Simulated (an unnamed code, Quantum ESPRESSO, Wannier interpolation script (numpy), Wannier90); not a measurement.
# ZrIr: spin Hall conductivity from Wannier functions, part 2 of 2

Aim: the intrinsic spin Hall conductivity of ZrIr and its change with filling.

Quantum ESPRESSO and Wannier90; PBE, plane waves, spinors with spin–orbit coupling; Wannier interpolation.

So far. Step 2 (Self-consistent run): The run, held to time reversal, converged; its Fermi energy lies at 19.05 eV on this program's zero.

## Step 7: Check of the interpolation

Level of this step: PBE plane-wave DFT on spinors with spin-orbit coupling, PseudoDojo norm-conserving fully relativistic potentials; Wannier interpolation (Wannier90).

Before any sum the model is held against the path.

Contents of w.win:

```
(the same file with)
geninterp = true
```

Launch:

```
$ OMP_NUM_THREADS=1 postw90.x w > geninterp.out
```

The log of the run:

```text
[excerpt: banners, tables of k-points and intermediate centres left out]
                                    SYSTEM
                                    ------
                              Lattice Vectors (Ang)
                    a_1     3.318000   0.000000   0.000000
                    a_2     0.000000   3.318000   0.000000
                    a_3     0.000000   0.000000   3.318000
                   Unit Cell Volume:      36.52827  (Ang^3)
                        Reciprocal-Space Vectors (Ang^-1)
                    b_1     1.893666   0.000000   0.000000
                    b_2     0.000000   1.893666   0.000000
                    b_3     0.000000   0.000000   1.893666
 *----------------------------------------------------------------------------*
 |   Site       Fractional Coordinate          Cartesian Coordinate (Ang)     |
 +----------------------------------------------------------------------------+
 | zr   1   0.50000   0.50000   0.50000   |    1.65900   1.65900   1.65900    |
 | ir   1   0.00000   0.00000   0.00000   |    0.00000   0.00000   0.00000    |
 *----------------------------------------------------------------------------*
 *-------------------------------- POSTW90 -----------------------------------*
 |  Number of Wannier Functions               :                36             |
 |  Number of electrons per state             :                 1             |
 |  Scissor shift applied to conduction bands :             0.000             |
 |  Number of valence bands                   :       not defined             |
 |  Fermi energy (eV)                         :             0.000             |
 |  Output verbosity (1=low, 5=high)          :                 1             |
 |  Timing Level (1=low, 5=high)              :                 1             |
[... cut ...]
 |  Global interpolation k-points defined     :                 F             |
 *----------------------------------------------------------------------------*
 *----------------------------------------------------------------------------*
 *------------------------Generic Band Interpolation--------------------------*
 |  Compute Properties at given k-points      :                 T             |
 |  Calculate band gradients                  :                 F             |
 |  Write data into a single file             :                 T             |
 *----------------------------------------------------------------------------*
 *---------------------------------- K-MESH ----------------------------------*
 +----------------------------------------------------------------------------+
 |                    Distance to Nearest-Neighbour Shells                    |
 |                    ------------------------------------                    |
 |          Shell             Distance (Ang^-1)          Multiplicity         |
 |          -----             -----------------          ------------         |
 +----------------------------------------------------------------------------+
 | The b-vectors are chosen automatically                                     |
 | The following shells are used:                       1                     |
 +----------------------------------------------------------------------------+
 |                        Shell   # Nearest-Neighbours                        |
 |                        -----   --------------------                        |
 |                          1               6                                 |
 +----------------------------------------------------------------------------+
 | Completeness relation is fully satisfied [Eq. (B1), PRB 56, 12847 (1997)]  |
 +----------------------------------------------------------------------------+
 |                  b_k Vectors (Ang^-1) and Weights (Ang^2)                  |
 |                  ----------------------------------------                  |
 |            No.         b_k(x)      b_k(y)      b_k(z)        w_b           |
 |            ---        --------------------------------     --------        |
 +----------------------------------------------------------------------------+
 |                           b_k Directions (Ang^-1)                          |
 |                           -----------------------                          |
 |            No.           x           y           z                         |
 |            ---        --------------------------------                     |
 +----------------------------------------------------------------------------+
 Reading restart information from file w.chk :
 written on   at 21:04:44 ... done
 *---------------------------------------------------------------------------*
 |                      Generic Band Interpolation routines                  |
 *---------------------------------------------------------------------------*
 |                                All done.                                  |
 *---------------------------------------------------------------------------*
 *===========================================================================*
 *===========================================================================*
 All done: postw90 exiting
```

Wannier model against the run's bands. The electronic bands at the labelled points (eV, zero at the Fermi level; # counts the bands kept):

```csv
point,#9,#10,#11,#12,#13,#14,#15,#16
Γ,-2.41,-2.41,-1.79,-1.79,1.49,1.49,1.49,1.49
halfway,-2.30,-2.30,-1.68,-1.68,0.30,0.30,1.49,1.49
X,-2.14,-2.14,-1.35,-1.35,-1.19,-1.19,0.13,0.13
halfway,-2.61,-2.61,-1.29,-1.29,-0.32,-0.32,0.66,0.66
M,-0.52,-0.52,-0.26,-0.26,0.41,0.41,1.02,1.02
halfway,-2.64,-2.64,-1.89,-1.89,0.56,0.56,0.92,0.92
Γ,-2.41,-2.41,-1.79,-1.79,1.49,1.49,1.49,1.49
halfway,-2.98,-2.98,-2.90,-2.90,1.25,1.25,1.36,1.36
R,-2.07,-2.07,-2.07,-2.07,-0.36,-0.36,-0.36,-0.36
halfway,-2.76,-2.76,-1.53,-1.53,-0.21,-0.21,0.77,0.77
X,-2.14,-2.14,-1.35,-1.35,-1.19,-1.19,0.13,0.13
```

The same for DFT:

```csv
point,#9,#10,#11,#12,#13,#14,#15,#16
Γ,-2.41,-2.41,-1.79,-1.79,1.49,1.49,1.49,1.49
X,-2.14,-2.14,-1.35,-1.35,-1.19,-1.19,0.13,0.13
M,-0.52,-0.52,-0.26,-0.26,0.41,0.41,1.02,1.02
Γ,-2.41,-2.41,-1.79,-1.79,1.49,1.49,1.49,1.49
R,-2.07,-2.07,-2.07,-2.07,-0.36,-0.36,-0.36,-0.36
X,-2.14,-2.14,-1.35,-1.35,-1.19,-1.19,0.13,0.13
```

This step gave:

| Quantity | Value |
| --- | --- |
| miss along the path near the Fermi energy, r.m.s. | 0.0156 eV |
| miss along the path near the Fermi energy, largest | 0.0659 eV |

## Step 8: Sums over the zone

Now the model is summed over the zone. Several meshes show the convergence; the finer ones use the symmetry of the state to skip equivalent points.

A script takes Wannier90's subspace and gauge as they are, with no iterations of its own, and reads the exact spin matrices. Pairs of states closer than 0.02 eV are damped in the spin and orbital sums (the key broadening serves the optics alone). Meshes are rounded to multiples of the Wannier mesh, and the results are averaged over the point group, which imposes its zeros and equalities. The key l_leaves_out drops the listed p shells from the orbital operator. 

Contents of berry.in:

```
seed = w
model = wannier90
reduce_mesh = true
fermi_energy = 19.04989
temperature = 300
threads = 2
electrons = 13
meshes = 24 24 24  52 52 52  76 76 76
outer_window = 10.87 55.27
frozen_window = 10.87 22.05
l_leaves_out = 2 5  # p shells of the metals
broadening = 0.2
```

Launch:

```
$ python berry.py berry.in
```

The log of the run:

```text
Wannier interpolation of Berry-phase quantities

 bands 74, functions 36, k-points 64 (4 4 4), neighbours 6
 states in the outer window: 62 to 72; frozen: 16 to 22
 subspace: Omega_I = 34.4541 A^2 [...]; least singular value of the projections 4.09e-02; [...]; share on the trial orbitals 0.9702
 total spread 58.2603 A^2
   n      centre (A)                     spread (A^2)
   1    1.6590    1.6590    1.6590     2.5353
   2    1.6590    1.6590    1.6590     2.5353
   3    1.6590    1.6590    1.6590     2.6303
   4    1.6590    1.6590    1.6590     2.6303
   5    1.6590    1.6590    1.6590     2.6303
   6    1.6590    1.6590    1.6590     2.6303
[...]
sums are averaged over 96 operations of the point group (48 with time reversal)
 Fermi level of the model for 13 electrons at 300 K: 19.2114 eV (+162 meV from the typed one)
 model ready after 6 s

 anomalous Hall conductivity at the Fermi level (S/cm)
   mesh            T = 0: yz          zx          xy    |  T: yz          zx          xy       seconds   points summed
   24   24   24          0.0         0.0         0.0  |         0.0         0.0         0.0      18.7     13824
   52   52   52          0.0         0.0         0.0  |         0.0         0.0         0.0       7.4      5376
   76   76   76          0.0         0.0         0.0  |         0.0         0.0         0.0      19.0     14080
 mesh 24 24 24: spin Hall z:xy x:yz y:zx     596.9     596.9     596.9; orbital    2159.9    2159.9    2159.9; Nernst   0.000   0.000   0.000
 mesh 52 52 52: spin Hall z:xy x:yz y:zx     599.1     599.1     599.1; orbital    2160.4    2160.4    2160.4; Nernst   0.000   0.000   0.000
 mesh 76 76 76: spin Hall z:xy x:yz y:zx     599.4     599.4     599.4; orbital    2162.1    2162.1    2162.1; Nernst   0.000   0.000   0.000
 largest part removed by the averaging on the shifted mesh 24 24 24 (noise of model and mesh): ahc 0, shc 5, ohc 9

 at the Fermi level, T = 300 K: states below 13.001, density of states 1.984 /eV a cell
[...]
plasma energies xx yy zz (eV):    6.588    6.588    6.588
[...]
spin Hall conductivity ((hbar/e) S/cm); rows current, columns field
   x         0.0        0.0        0.0
             0.0        0.0      599.4
             0.0     -599.4        0.0
   y         0.0        0.0     -599.4
             0.0        0.0        0.0
           599.4        0.0        0.0
   z         0.0      599.4        0.0
          -599.4        0.0        0.0
             0.0        0.0        0.0
 orbital (atom-centred) Hall conductivity ((hbar/e) S/cm); rows current, columns field
   x         0.0        0.0        0.0
             0.0        0.0     2162.1
             0.0    -2162.1        0.0
   y         0.0        0.0    -2162.1
             0.0        0.0        0.0
          2162.1        0.0        0.0
   z         0.0     2162.1        0.0
         -2162.1        0.0        0.0
             0.0        0.0        0.0
[...]
done after 51 s
```

The job ended after 51 s (2 threads; peak memory 0.35 GiB; 100 s of CPU time).

Counting electrons on the dense mesh moves the Fermi energy by +162 meV from the typed one; the mesh and smearing of the self-consistent run and the miss of the model all enter. All sums of the script use the moved value.

The model follows the run's bands within 1.5 eV of the Fermi energy to 16 meV r.m.s. and 66 meV at worst, inside the 50 and 400 meV that were set as limits.

On the meshes from coarse to fine the spin Hall component z:xy at 300 K reads 597, 599 and 599 (hbar/e) S/cm. The last step changes it by under 1 %, so at the Fermi energy the sum has settled for this model.

T = 300 K, mesh [76, 76, 76]. The spin Hall conductivity, z:xy = x:yz = y:zx by shift of the Fermi energy, zero at the neutral filling:

```csv
shift of the Fermi energy (eV),"spin Hall conductivity, z:xy = x:yz = y:zx ((hbar/e) S/cm)"
-1.50,318
-1.40,308
-1.35,305
-1.25,304
-1.20,305
-1.10,315
-1.00,339
-0.95,360
-0.85,424
-0.75,547
-0.70,651
-0.60,964
-0.55,1118
-0.45,1164
-0.35,970
-0.30,885
-0.20,763
-0.10,663
-0.05,627
0.00,599
0.05,579
0.10,565
0.20,550
0.30,540
0.35,536
0.45,531
0.55,520
0.60,509
0.70,436
0.75,406
0.85,425
0.95,486
1.00,532
1.10,676
1.20,856
1.25,936
1.35,792
1.40,644
1.50,435
```

## Step 9: Spin Hall conductivity by postw90

postw90 gives one component by its own formula, as a check of size and sign.

Contents of w.win:

```
(the same file with)
berry = true
berry_task = shc
shc_method = qiao
berry_kmesh = 12 12 12
shc_alpha = 1
shc_beta = 2
shc_gamma = 3
kubo_adpt_smr = false
kubo_smr_fixed_en_width = 0.05
fermi_energy_min = 18.0499
fermi_energy_max = 20.0499
fermi_energy_step = 0.1
```

Launch:

```
$ OMP_NUM_THREADS=1 mpirun -n 2 postw90.x w > shc.out
```

The log of the run:

```text
[excerpt: banners, tables of k-points and intermediate centres left out]
                                    SYSTEM
                                    ------
                              Lattice Vectors (Ang)
                    a_1     3.318000   0.000000   0.000000
                    a_2     0.000000   3.318000   0.000000
                    a_3     0.000000   0.000000   3.318000
                   Unit Cell Volume:      36.52827  (Ang^3)
                        Reciprocal-Space Vectors (Ang^-1)
                    b_1     1.893666   0.000000   0.000000
                    b_2     0.000000   1.893666   0.000000
                    b_3     0.000000   0.000000   1.893666
 *----------------------------------------------------------------------------*
 |   Site       Fractional Coordinate          Cartesian Coordinate (Ang)     |
 +----------------------------------------------------------------------------+
 | zr   1   0.50000   0.50000   0.50000   |    1.65900   1.65900   1.65900    |
 | ir   1   0.00000   0.00000   0.00000   |    0.00000   0.00000   0.00000    |
 *----------------------------------------------------------------------------*
 *-------------------------------- POSTW90 -----------------------------------*
 |  Number of Wannier Functions               :                36             |
 |  Number of electrons per state             :                 1             |
 |  Scissor shift applied to conduction bands :             0.000             |
 |  Number of valence bands                   :       not defined             |
 |  Fermi energy     :      21 steps from   18.050 to   20.050 eV             |
 |  Output verbosity (1=low, 5=high)          :                 1             |
 |  Timing Level (1=low, 5=high)              :                 1             |
[... cut ...]
 +----------------------------------------------------------------------------+
 | Completeness relation is fully satisfied [Eq. (B1), PRB 56, 12847 (1997)]  |
 +----------------------------------------------------------------------------+
 |                  b_k Vectors (Ang^-1) and Weights (Ang^2)                  |
 |                  ----------------------------------------                  |
 |            No.         b_k(x)      b_k(y)      b_k(z)        w_b           |
 |            ---        --------------------------------     --------        |
 +----------------------------------------------------------------------------+
 |                           b_k Directions (Ang^-1)                          |
 |                           -----------------------                          |
 |            No.           x           y           z                         |
 |            ---        --------------------------------                     |
 +----------------------------------------------------------------------------+
 Reading restart information from file w.chk :
 written on   at 21:04:44 ... done
 Reading overlaps from w.mmn in get_AA_R
 Reading spin matrices from w.spn in get_SS_R : Created
 Reading spin matrices from w.spn in get_SHC_R : Created
 Reading overlaps from w.mmn in get_SHC_R
 Properties calculated in module  b e r r y
   * Spin Hall Conductivity
     Qiao's SHC (Phys.Rev.B 98.214402)
     Fermi energy scan
 Calculation started
   k-points       wall      diff
 Interpolation grid: 12 12 12
 Using fixed smearing
       fixed smearing width    0.050 eV
 Output data files related to Spin Hall conductivity:
   * w-shc-fermiscan.dat
 All done: postw90 exiting
```

T = 0 K, mesh [12, 12, 12]. Spin Hall conductivity, z:xy against shift of the Fermi energy, zero at the Fermi energy typed for the model:

```csv
shift of the Fermi energy (eV),"spin Hall conductivity, z:xy ((hbar/e) S/cm)"
-1.000,295
-0.900,251
-0.800,252
-0.700,393
-0.600,-323
-0.500,389
-0.400,2686
-0.300,2982
-0.200,939
-0.100,955
0.000,927
0.100,1079
0.200,705
0.300,816
0.400,527
0.500,600
0.600,461
0.700,524
0.800,475
0.900,190
1.000,146
```

The scan is centred on the Fermi energy typed for the model. At zero temperature and on this coarse mesh it is a rough check: at zero shift it gives 927, and the dense sum at 300 K gave 599 for this component, at a Fermi energy moved by +162 meV. The two also damp close pairs of states differently (0.05 and 0.02 eV), which matters where spin–orbit splittings are that small.

## Step 10: By hand

The volume an atom is 18.26 Å³, and its cube root, d = 2.63 Å, serves as a length scale. One conductance quantum over that length gives (e²/h)/d = 3.874×10⁻⁵ S / 2.63×10⁻⁸ cm = 1473 S/cm. The computed 599 (ħ/e) × S/cm is 0.41 of that. For a sample with a resistivity of 50 μΩ cm (σ = 2×10⁴ S/cm, a value assumed for the example) the spin Hall angle, θ = (2e/ħ) σ_s/σ, would be 2 × 599/20000 = 6.0 %; authors who leave out the factor 2 quote half of that.

## Step 11: What came out

| Item | Value |
| --- | --- |
| spin Hall conductivity z:xy (spin:current,field) at 300 K | 599 (hbar/e) S/cm |
| Wannier functions | 36, miss along the path 16 meV r.m.s. near the Fermi energy |

The spin Hall conductivity z:xy is 599 (hbar/e) S/cm, a sizeable value. Within ±1.0 eV this spin Hall component is largest in size, about 1196, with the Fermi energy shifted by -0.50 eV; away from zero shift the mesh wasn't checked. Along the transition series the intrinsic spin Hall conductivity tends to be negative up to about seven s and d electrons an atom and positive beyond, following the sign of L·S. This crystal has 6.5, near the change of sign. Only the intrinsic part is computed; wherever there are carriers, scattering adds side-jump and skew parts of either sign.

[Logs and program files are shortened in this print: banners, set-up blocks, solver, clock and traceback lines can be left out without a mark of their own.]

[Logs are printed without paths, hosts, clocks, repeated set-up lines and the standing remarks that a program may print on its own settings, such as how far it seeks lower states.]

[Hosts, paths, dates, database ids (printed as entryN), source tags and the programs' standing remarks are cut or masked in the printed files.]

[Where a cell is said to come from a database of computed structures, the database is the Materials Project.]

[Lattice constants of own cells that a recipe calls measured were typed without a cited source.]

[This study's Quantum ESPRESSO runs used version 7.5.]
